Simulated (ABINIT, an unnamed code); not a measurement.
# CdTe (F-43m): bands and cutoff in G0W0 with ABINIT, part 2 of 2

Wanted: a converged G0W0 gap of CdTe (F-43m), or an estimate of the limit.

ABINIT 10.8.3; PBE and many-body steps on it, plane waves. Known limits of the many-body steps: not at the basis limit; exchange with frozen shells missing; mesh may overstate the screening; no spin-orbit coupling; coarse k mesh.

So far. Step 3 (Screening, 4×4×4 mesh, 94 bands, screening to 114.3 eV): Local fields lower ε∞ by 5 %. Step 4 (94 bands, 114.3 eV): The gap on the mesh goes from 0.77 eV to 1.87 eV, a correction of +1.10 eV.

## Step 6: 267 bands, 212.2 eV

This step: G0W0 on PBE, plane waves, norm-conserving pseudopotentials.

Input file run.abi:

```
acell 3*1.0 Angstrom
rprim 
  0.000000000000 3.240000000000 3.240000000000
  3.240000000000 0.000000000000 3.240000000000
  3.240000000000 3.240000000000 0.000000000000
ntypat 2
znucl 48 52
natom 2
typat 1 2
xred 
  0.000000000000 0.000000000000 0.000000000000
  0.250000000000 0.250000000000 0.250000000000
pp_dirpath "pseudos"
pseudos "Cd.upf, Te.upf"
ecut 47
ngkpt 4 4 4
nshiftk 1
shiftk 0 0 0
kptopt 1
chksymbreak 0
istwfk *1
occopt 1
irdwfk 1
optdriver 4
nband 267
gwcalctyp 0
ecutsigx 47
symsigma 1
nkptgw 1
kptgw 
  0.0000000000 0.0000000000 0.0000000000
bdgw 
  16 22
ecuteps 7.8
irdscr 1
ppmodel 1
indata_prefix "in"
outdata_prefix "out"
tmpdata_prefix "tmp"
```

Run with:

```sh
OMP_NUM_THREADS=1 mpirun -n 8 abinit run.abi > log
```

Log:

```text
.Version 10.8.3 of ABINIT. v10.8.2 released Aug 2026.

 Symmetries : space group F-4 3 m (#216); Bravais cF (face-center cubic)
[... echo of the input left out ...]
== DATASET  1 ==================================================================
-   mpi_nproc: 8, omp_nthreads: 1 (-1 if OMP is not activated)

--- !DatasetInfo
iteration_state: {dtset: 1, }
dimensions: {natom: 2, nkpt: 8, mband: 267, nsppol: 1, nspinor: 1, nspden: 1, mpw: 7120, }
cutoff_energies: {ecut:  47.0, pawecutdg:  -1.0, }
electrons: {nelect:   3.60000000E+01, charge:   0.00000000E+00, occopt:   1.00000000E+00, tsmear:   1.00000000E-02, }

 SIGMA: Calculation of the GW corrections

 Based on a program developped by R.W. Godby, V. Olevano, G. Onida, and L. Reining.
 Incorporated in ABINIT by V. Olevano, G.-M. Rignanese, and M. Torrent.
.Using double precision arithmetic ; gwpc =  8

[... cell and pseudopotentials left out ...]
--------------------------------------------------------------------------------

 ==== K-mesh for the wavefunctions ====
 Number of points in the irreducible wedge :     8
[... list of points left out ...]
 Together with 24 symmetry operations and time-reversal symmetry
 yields    64 points in the full Brillouin Zone.

 ==== Q-mesh for screening function ====
 Number of points in the irreducible wedge :     8
[... list of points left out ...]
 Together with 24 symmetry operations and time-reversal symmetry
 yields    64 points in the full Brillouin Zone.

 vcoul_init : cutoff-mode = AUXILIARY_FUNCTION
 q-points for optical limit:   1
     1)      0.000010    0.000020    0.000030
 setmesh: FFT mesh size selected  =    54x   54x   54
          total number of points  =       157464

 Number of electrons calculated from density =   36.0000; Expected =   36.0000
[...]
number of q-points in BZ                           64
 number of frequencies for dSigma/dE                 9
 frequency step for dSigma/dE [eV]                0.25
 number of omega for Sigma on real axis              0
 max omega for Sigma on real axis  [eV]           0.00
 zcut for avoiding poles [eV]                     0.10

 EPSILON^-1 parameters (SCR file):
 dimension of the eps^-1 matrix on file            531
 dimension of the eps^-1 matrix used               531
 number of plane-waves for wavefunctions          7119
 number of bands                                   267
 number of q-points in IBZ                           8
 number of frequencies                               2
 number of real frequencies                          1
 number of imag frequencies                          1

 matrix elements of self-energy operator (all in [eV])

 Perturbative Calculation

--- !SelfEnergy_ee
iteration_state: {dtset: 1, }
kpoint     : [   0.000,    0.000,    0.000, ]
spin       : 1
KS_gap     :    0.771
QP_gap     :    1.858
Delta_QP_KS:    1.087
data: !SigmaeeData |
     Band     E0 <VxcDFT>   SigX SigC(E0)      Z dSigC/dE  Sig(E)    E-E0       E
       16   4.101 -13.619 -16.526   1.469   0.795  -0.258 -14.762  -1.142   2.959
       17   4.101 -13.619 -16.526   1.469   0.795  -0.258 -14.762  -1.142   2.959
       18   4.101 -13.619 -16.526   1.469   0.795  -0.258 -14.762  -1.142   2.959
       19   4.872 -11.612  -7.991  -3.690   0.807  -0.239 -11.668  -0.056   4.817
       20   8.727  -9.965  -5.612  -4.181   0.806  -0.241  -9.826   0.139   8.866
       21   8.727  -9.965  -5.612  -4.181   0.806  -0.241  -9.826   0.139   8.866
       22   8.727  -9.965  -5.612  -4.181   0.806  -0.241  -9.826   0.139   8.866

== END DATASET(S) ==============================================================
================================================================================

 -outvars: echo values of variables after computation  --------
           etotal      0.0000000000E+00
            nband         267
             nkpt           8
          spgroup         216
 [... the other variables as echoed above ...]

 Calculation completed.
```

This step gave:

| Quantity | Value |
| --- | --- |
| G0W0 gap on the points computed | 1.858 eV |
| starting gap on the mesh | 0.7713 eV |
| k of the valence top | 0, 0, 0 |
| k of the conduction bottom | 0, 0, 0 |
| Z at the valence top | 0.795 |
| Z at the conduction bottom | 0.807 |
| least direct G0W0 gap on the computed points | 1.858 eV |

Against G0W0 in ABINIT (4×4×4 mesh, 94 bands, screening to 114.3 eV, Godby-Needs plasmon pole), the gap moves by −0.012 eV.

## Step 7: Screening, 4×4×4 mesh, 628 bands, screening to 326.5 eV

This step: RPA screening on PBE, plane waves, norm-conserving pseudopotentials.

Changes to run.abi since step 6:

```diff
@@ -23,15 +23,8 @@
 irdwfk 1
-optdriver 4
-nband 267
-gwcalctyp 0
-ecutsigx 47
-symsigma 1
-nkptgw 1
-kptgw 
-  0.0000000000 0.0000000000 0.0000000000
-bdgw 
-  16 22
-ecuteps 7.8
-irdscr 1
-ppmodel 1
+optdriver 3
+nband 628
+ecuteps 12
+inclvkb 2
+awtr 1
+symchi 1
 indata_prefix "in"
```

Log:

```text
.Version 10.8.3 of ABINIT. v10.8.2 released Aug 2026.

 Symmetries : space group F-4 3 m (#216); Bravais cF (face-center cubic)
[... echo of the input left out ...]
== DATASET  1 ==================================================================
-   mpi_nproc: 8, omp_nthreads: 1 (-1 if OMP is not activated)

--- !DatasetInfo
iteration_state: {dtset: 1, }
dimensions: {natom: 2, nkpt: 8, mband: 628, nsppol: 1, nspinor: 1, nspden: 1, mpw: 7120, }
cutoff_energies: {ecut:  47.0, pawecutdg:  -1.0, }
[...]
--------------------------------------------------------------------------------
[... chi0 elements left out ...]
 For q-point:  0.000010 0.000020 0.000030
  dielectric constant =  28.4948
  dielectric constant without local fields =  29.8402

  Average fulfillment of the sum rule on Im[epsilon] for q-point    1 :    123.77  [%]
[... wings left out ...]
  q-point number  2        q = ( 0.250000, 0.000000, 0.000000) [r.l.u.]
--------------------------------------------------------------------------------
[... chi0 elements left out ...]
  Average fulfillment of the sum rule on Im[epsilon] for q-point    2 :    136.40  [%]

 [... 6 further q-points ...]
```

Numbers from this step:

```
ε∞ with local fields, on this mesh, along the program's q direction : 28.49
the same without local fields                                       : 29.84
plasma frequency                                                    : 27.01 eV
plane waves in the screening matrix                                 : 941
```

## Step 8: 628 bands, 326.5 eV

This step: G0W0 on PBE, plane waves, norm-conserving pseudopotentials.

Changes to run.abi since step 7:

```diff
@@ -23,8 +23,15 @@
 irdwfk 1
-optdriver 3
+optdriver 4
 nband 628
+gwcalctyp 0
+ecutsigx 47
+symsigma 1
+nkptgw 1
+kptgw 
+  0.0000000000 0.0000000000 0.0000000000
+bdgw 
+  16 22
 ecuteps 12
-inclvkb 2
-awtr 1
-symchi 1
+irdscr 1
+ppmodel 1
 indata_prefix "in"
```

Log:

```text
.Version 10.8.3 of ABINIT. v10.8.2 released Aug 2026.

 Symmetries : space group F-4 3 m (#216); Bravais cF (face-center cubic)
[... echo of the input left out ...]
== DATASET  1 ==================================================================
-   mpi_nproc: 8, omp_nthreads: 1 (-1 if OMP is not activated)

--- !DatasetInfo
iteration_state: {dtset: 1, }
dimensions: {natom: 2, nkpt: 8, mband: 628, nsppol: 1, nspinor: 1, nspden: 1, mpw: 7120, }
cutoff_energies: {ecut:  47.0, pawecutdg:  -1.0, }
[...]
20   8.727  -9.965  -5.612  -4.267   0.806  -0.241  -9.895   0.070   8.797
       21   8.727  -9.965  -5.612  -4.267   0.806  -0.241  -9.895   0.070   8.797
       22   8.727  -9.965  -5.612  -4.267   0.806  -0.241  -9.895   0.070   8.797

== END DATASET(S) ==============================================================
================================================================================

 -outvars: echo values of variables after computation  --------
           etotal      0.0000000000E+00
            nband         628
             nkpt           8
          spgroup         216
 [... the other variables as echoed above ...]

 Calculation completed.
```

This step gave:

```yaml
g0w0_gap_on_the_points_computed: 1.869 eV
starting_gap_on_the_mesh: 0.7713 eV
k_of_the_valence_top: 0, 0, 0
k_of_the_conduction_bottom: 0, 0, 0
least_direct_g0w0_gap_on_the_computed_points: 1.869 eV
```

Against G0W0 in ABINIT (4×4×4 mesh, 267 bands, screening to 212.2 eV, Godby-Needs plasmon pole), the gap moves by +0.011 eV.

## Step 9: Side by side

```
                run   mesh  bands  screening cutoff (eV)  DFT gap (eV)  gap on the mesh (eV)  direct (eV)  ε∞ used
 94 bands, 114.3 eV  4×4×4     94                  114.3         0.771                 1.870        1.870    28.41
267 bands, 212.2 eV  4×4×4    267                  212.2         0.771                 1.858        1.858    28.49
628 bands, 326.5 eV  4×4×4    628                  326.5         0.771                 1.869        1.869    28.49
```

## Step 10: Results

```
94 bands, 114.3 eV  : 1.870 eV
267 bands, 212.2 eV : 1.858 eV
628 bands, 326.5 eV : 1.869 eV
known limits        : not at the basis limit; exchange with frozen shells missing; mesh may overstate the screening; no spin-orbit coupling; coarse k mesh
```

**Reading.** From the first rung to the last the gap moves by −0.001 eV. The gap turns back along the series, so no limit is drawn from it. In the G0W0 runs levels were corrected at 1 k point alone, so a gap called «on the mesh» is the least over those, and an edge elsewhere would be missed. The 4×4×4 mesh is coarse for this cell, which bears on the long-range parts of exchange and screening. The norm-conserving file of at least one element keeps a d shell over frozen s and p shells of the same row. Exchange with those shells is missing from the self-energy, an error of 0.3 to 0.9 eV in cases checked, whose sign depends on which edge lies on those atoms. The RPA ε∞ on this mesh reaches over 25; with a narrow direct gap a coarse mesh can overstate it, and the correction is then too small. The many-body steps are scalar-relativistic: spin-orbit coupling is not in them.

[Paths, hosts, dates, memory and timing lines, banners, echoed tables and standing remarks are left out of the program output.]

[Logs are printed without paths, hosts, clocks, repeated set-up lines and the standing remarks that a program may print on its own settings, such as how far it seeks lower states.]

[Runs of the session that timed out or met a known fault of the program may be left out.]

[Hosts, paths, dates, database ids (printed as entryN), source tags and the programs' standing remarks are cut or masked in the printed files.]

[G0W0 gaps are taken among the corrected bands and points alone; a level outside them can change the order at an edge.]

[Where the unnamed code stands beside ABINIT at settings called matched, ABINIT's density can come from a denser mesh and the files from another edition; pairs whose starting gaps differed by over 0.03 eV were left out, so agreement reads better than it is.]
